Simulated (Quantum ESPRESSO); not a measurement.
**How biaxial strain moves the moments of CrPdO2**

How does biaxial strain change the magnetic state of CrPdO2?

Calculated with Quantum ESPRESSO 7.5; PBE with U = 3.5 eV on Cr d (ortho-atomic projectors); plane waves with GBRV 1.5 PBE potentials, no spin-orbit coupling.

This is a report of a sequence of runs, with most program output left out.

### Step 1. Set-up

Symmetry: R-3m, No. 166, trigonal system. The conventional cell has a = 2.944 Å, b = 2.944 Å, c = 18.058 Å, α = 90.00°, β = 90.00°, γ = 120.00°. Cr has 6 O at 1.97 Å nearest. Nearest to Pd lie 2 O at 2.01 Å. Nearest to O lie 3 Cr at 1.97 Å and 1 Pd at 2.01 Å. Farther neighbours and most contacts between anions are not listed.

Structure file:

```cif
data_structure
_symmetry_space_group_name_H-M 'P 1'
_symmetry_Int_Tables_number 1
_cell_length_a 6.2548
_cell_length_b 6.2548
_cell_length_c 6.2548
_cell_angle_alpha 27.224
_cell_angle_beta 27.224
_cell_angle_gamma 27.224
_cell_volume 45.18
loop_
_atom_site_label
_atom_site_type_symbol
_atom_site_fract_x
_atom_site_fract_y
_atom_site_fract_z
_atom_site_occupancy
Cr1 Cr 0.50000 0.50000 0.50000 1
Pd2 Pd 0.00000 0.00000 0.00000 1
O3 O 0.88867 0.88867 0.88867 1
O4 O 0.11133 0.11133 0.11133 1
```

The cell comes from Materials Project 2023-11-01, a database of computed structures, and need not be the stable phase.

### Step 2. Biaxial 0.96, ferro +

Lengths in the Cartesian xy plane scale by the factor; z is kept. Atoms keep their fractional places. Seeded atoms are those given a starting moment.

The input, pw.in:

```
&CONTROL
  calculation = 'scf'
  prefix = 'pwscf'
  outdir = './tmp'
  pseudo_dir = './pseudo'
  disk_io = 'nowf'
  tprnfor = .true.
  tstress = .true.
/
&SYSTEM
  ibrav = 0
  nat = 4
  ntyp = 3
  ecutwfc = 40
  ecutrho = 280
  nbnd = 31
  occupations = 'smearing'
  smearing = 'fd'
  degauss = 0.00367493
  nspin = 2
  starting_magnetization(1) = 0.2143
  starting_magnetization(2) = 0
  starting_magnetization(3) = 0
/
&ELECTRONS
  conv_thr = 8d-09
  electron_maxstep = 150
  mixing_beta = 0.3
/
ATOMIC_SPECIES
Cr     51.9961 cr_pbe_v1.5.uspp.F.UPF
Pd    106.4200 pd_pbe_v1.4.uspp.F.UPF
O      15.9990 o_pbe_v1.2.uspp.F.UPF
CELL_PARAMETERS bohr
   2.6705118992    1.5418207638   11.3750129743
  -2.6705118992    1.5418207638   11.3750129743
   0.0000000000   -3.0836415277   11.3750129743
ATOMIC_POSITIONS crystal
Cr      0.5000000000    0.5000000000    0.5000000000
Pd      0.0000000000    0.0000000000    0.0000000000
O       0.8886740900    0.8886740900    0.8886740900
O       0.1113259100    0.1113259100    0.1113259100
K_POINTS automatic
8 8 8 0 0 0
HUBBARD {ortho-atomic}
U Cr-3d 3.5000
```

On the command line:

```console
$ OMP_NUM_THREADS=1 mpirun -n 4 pw.x -nk 4 -in pw.in > pw.out
```

Run time: 2.2 min. Hardware: 4 MPI ranks of Intel Xeon at 2.70GHz, shared host; peak memory 0.65 GiB; 8.7 min of CPU time.

Spin moment in the atom's sphere by atom:

| atom | spin moment in the atom's sphere (μB) |
| --- | --- |
| Cr1 | 2.37 |
| Pd2 | -0.03 |
| O3 | -0.01 |
| O4 | -0.01 |

Numbers from this step:

* smearing term TS: 0.01429 eV
* pressure: 27.18 GPa
* magnetization: 2.903 μB
* absolute magnetization: 3.077 μB
* final state: ferromagnetic

### Step 3. Biaxial 0.96, antiferro q=(0,1/2,1/2) +-

The wavevector q is in fractions of the reciprocal vectors of the crystal's primitive cell, as the cells of these inputs are built from it; moments change sign between cells as cos(2π q·R).

The input, pw.in:

```
&CONTROL
  calculation = 'scf'
  prefix = 'pwscf'
  outdir = './tmp'
  pseudo_dir = './pseudo'
  disk_io = 'nowf'
  tprnfor = .true.
  tstress = .true.
/
&SYSTEM
  ibrav = 0
  nat = 8
  ntyp = 4
  ecutwfc = 40
  ecutrho = 280
  nbnd = 55
  occupations = 'smearing'
  smearing = 'fd'
  degauss = 0.00367493
  nspin = 2
  starting_magnetization(1) = 0.2143
  starting_magnetization(2) = -0.2143
  starting_magnetization(3) = 0
  starting_magnetization(4) = 0
/
&ELECTRONS
  conv_thr = 1.6d-08
  electron_maxstep = 150
  mixing_beta = 0.3
/
ATOMIC_SPECIES
Cr1    51.9961 cr_pbe_v1.5.uspp.F.UPF
Cr2    51.9961 cr_pbe_v1.5.uspp.F.UPF
Pd    106.4200 pd_pbe_v1.4.uspp.F.UPF
O      15.9990 o_pbe_v1.2.uspp.F.UPF
CELL_PARAMETERS bohr
   2.6705118992    1.5418207638   11.3750129743
  -5.3410237984    3.0836415276   22.7500259485
  -2.6705118992   -1.5418207640   22.7500259485
ATOMIC_POSITIONS crystal
Cr1     0.5000000000    0.0000000000    0.5000000000
Cr2     0.5000000000    0.5000000000    0.5000000000
Pd      0.0000000000    0.0000000000    0.0000000000
Pd      0.0000000000    0.5000000000    0.0000000000
O       0.8886740900    0.0000000000    0.8886740900
O       0.8886740900    0.5000000000    0.8886740900
O       0.1113259100    0.0000000000    0.1113259100
O       0.1113259100    0.5000000000    0.1113259100
K_POINTS automatic
8 4 8 0 0 0
HUBBARD {ortho-atomic}
U Cr1-3d 3.5000
U Cr2-3d 3.5000
```

Wall time 23 min (4 MPI ranks); peak memory 1.9 GiB.

Residual by cycle:

cycle, log10 residual and a bar from the least value:
```
        1        3.0 ############################
        2        3.3 ##############################
        4        2.4 ##########################
        5        2.3 #########################
        7        1.6 ######################
        8        0.8 ##################
       10        0.7 ##################
       11        0.0 ###############
       13       -0.4 #############
       14       -1.1 #########
       16       -1.7 #######
       17       -3.1
```

The run was cut off at its time limit.

After 17 cycles the residual stands at 7.5e-4.

### Step 4. Biaxial 0.96, no spin polarisation

The input, pw.in:

```
&CONTROL
  calculation = 'scf'
  prefix = 'pwscf'
  outdir = './tmp'
  pseudo_dir = './pseudo'
  disk_io = 'nowf'
  tprnfor = .true.
  tstress = .true.
/
&SYSTEM
  ibrav = 0
  nat = 4
  ntyp = 3
  ecutwfc = 40
  ecutrho = 280
  nbnd = 30
  occupations = 'smearing'
  smearing = 'fd'
  degauss = 0.00367493
/
&ELECTRONS
  conv_thr = 8d-09
  electron_maxstep = 150
  mixing_beta = 0.3
/
ATOMIC_SPECIES
Cr     51.9961 cr_pbe_v1.5.uspp.F.UPF
Pd    106.4200 pd_pbe_v1.4.uspp.F.UPF
O      15.9990 o_pbe_v1.2.uspp.F.UPF
CELL_PARAMETERS bohr
   2.6705118992    1.5418207638   11.3750129743
  -2.6705118992    1.5418207638   11.3750129743
   0.0000000000   -3.0836415277   11.3750129743
ATOMIC_POSITIONS crystal
Cr      0.5000000000    0.5000000000    0.5000000000
Pd      0.0000000000    0.0000000000    0.0000000000
O       0.8886740900    0.8886740900    0.8886740900
O       0.1113259100    0.1113259100    0.1113259100
K_POINTS automatic
8 8 8 0 0 0
HUBBARD {ortho-atomic}
U Cr-3d 3.5000
```

Run time: 86 s. Hardware: 4 MPI ranks; peak memory 0.47 GiB.

Numbers from this step:

* smearing term TS: 0.03729 eV
* pressure: 14.89 GPa
* final state: non-magnetic (no spin polarisation)

### Step 5. Biaxial 1.02, no spin polarisation

Edit pw.in of step 4 so:

```diff
@@ -30,5 +30,5 @@
 CELL_PARAMETERS bohr
-   2.6705118992    1.5418207638   11.3750129743
-  -2.6705118992    1.5418207638   11.3750129743
-   0.0000000000   -3.0836415277   11.3750129743
+   2.8374188929    1.6381845615   11.3750129743
+  -2.8374188929    1.6381845615   11.3750129743
+   0.0000000000   -3.2763691232   11.3750129743
 ATOMIC_POSITIONS crystal
```

It took 77 s on 4 MPI ranks; peak memory 0.47 GiB; 5.1 min of CPU time.

Read from the output:

```yaml
smearing_term_ts: 0.05677 eV
pressure: -7.585 GPa
final_state: non-magnetic (no spin polarisation)
```

### Step 6. All points

The runs not shown differ from these in the moved quantity alone.

States, by row:

| biaxial | ferro + | antiferro q=(0,1/2,1/2) +- | no spin polarisation |
| --- | --- | --- | --- |
| 0.96 | ferromagnetic | - | non-magnetic |
| 0.98 | ferromagnetic | - | non-magnetic |
| 1 | ferromagnetic | - | non-magnetic |
| 1.02 | ferromagnetic | - | non-magnetic |
| 1.04 | ferromagnetic | - | - |

Table of largest site moment by biaxial:

| biaxial (factor) | largest site moment (μB) |
| --- | --- |
| 0.9600 | 2.37 |
| 0.9800 | 2.42 |
| 1.0000 | 2.47 |
| 1.0200 | 2.52 |
| 1.0400 | 2.57 |

Energy less that of the parallel start against biaxial:

| biaxial (factor) | energy less that of the parallel start (meV a seeded atom) |
| --- | --- |
| 0.9600 | 2854 |
| 0.9800 | 3081 |
| 1.0000 | 3281 |
| 1.0200 | 3457 |
| 1.0400 | - |

The energy over the lowest by biaxial; values in meV an atom:

| biaxial (factor) | ferro + | no spin polarisation |
| --- | --- | --- |
| 0.9600 | 118 | 831 |
| 0.9800 | 49.9 | 820 |
| 1.0000 | 12.2 | 833 |
| 1.0200 | 0 | 864 |
| 1.0400 | 9.28 | - |

### Step 7. Summary of results

```json
{"moment, parallel start": "2.37 to 2.57 μB", "states met from these starts": "ferromagnetic"}
```

What this shows: The moment of the parallel start goes from 2.37 μB at 0.96 to 2.57 μB at 1.04. The net moment of the cell goes from 2.90 to 2.92 μB. The radius of the spheres follows the nearest distance, so part of the change of the site moments is the spheres'. No run of the start antiferro q=(0,1/2,1/2) +- finished, so no opposed order was had. Dashes mark runs that did not finish or were not started for lack of time. The smearing term is large for its width, so states at the Fermi level are partly filled: at this level the cell is a metal or has a gap of a few widths at most.

[Logs and program files are shortened in this print: banners, set-up blocks, solver, clock and traceback lines can be left out without a mark of their own.]

[Logs are printed without paths, hosts, clocks, repeated set-up lines and the standing remarks that a program may print on its own settings, such as how far it seeks lower states.]

[Hosts, paths, dates, database ids (printed as entryN), source tags and the programs' standing remarks are cut or masked in the printed files.]

[Where a cell is said to come from a database of computed structures, the database is the Materials Project.]
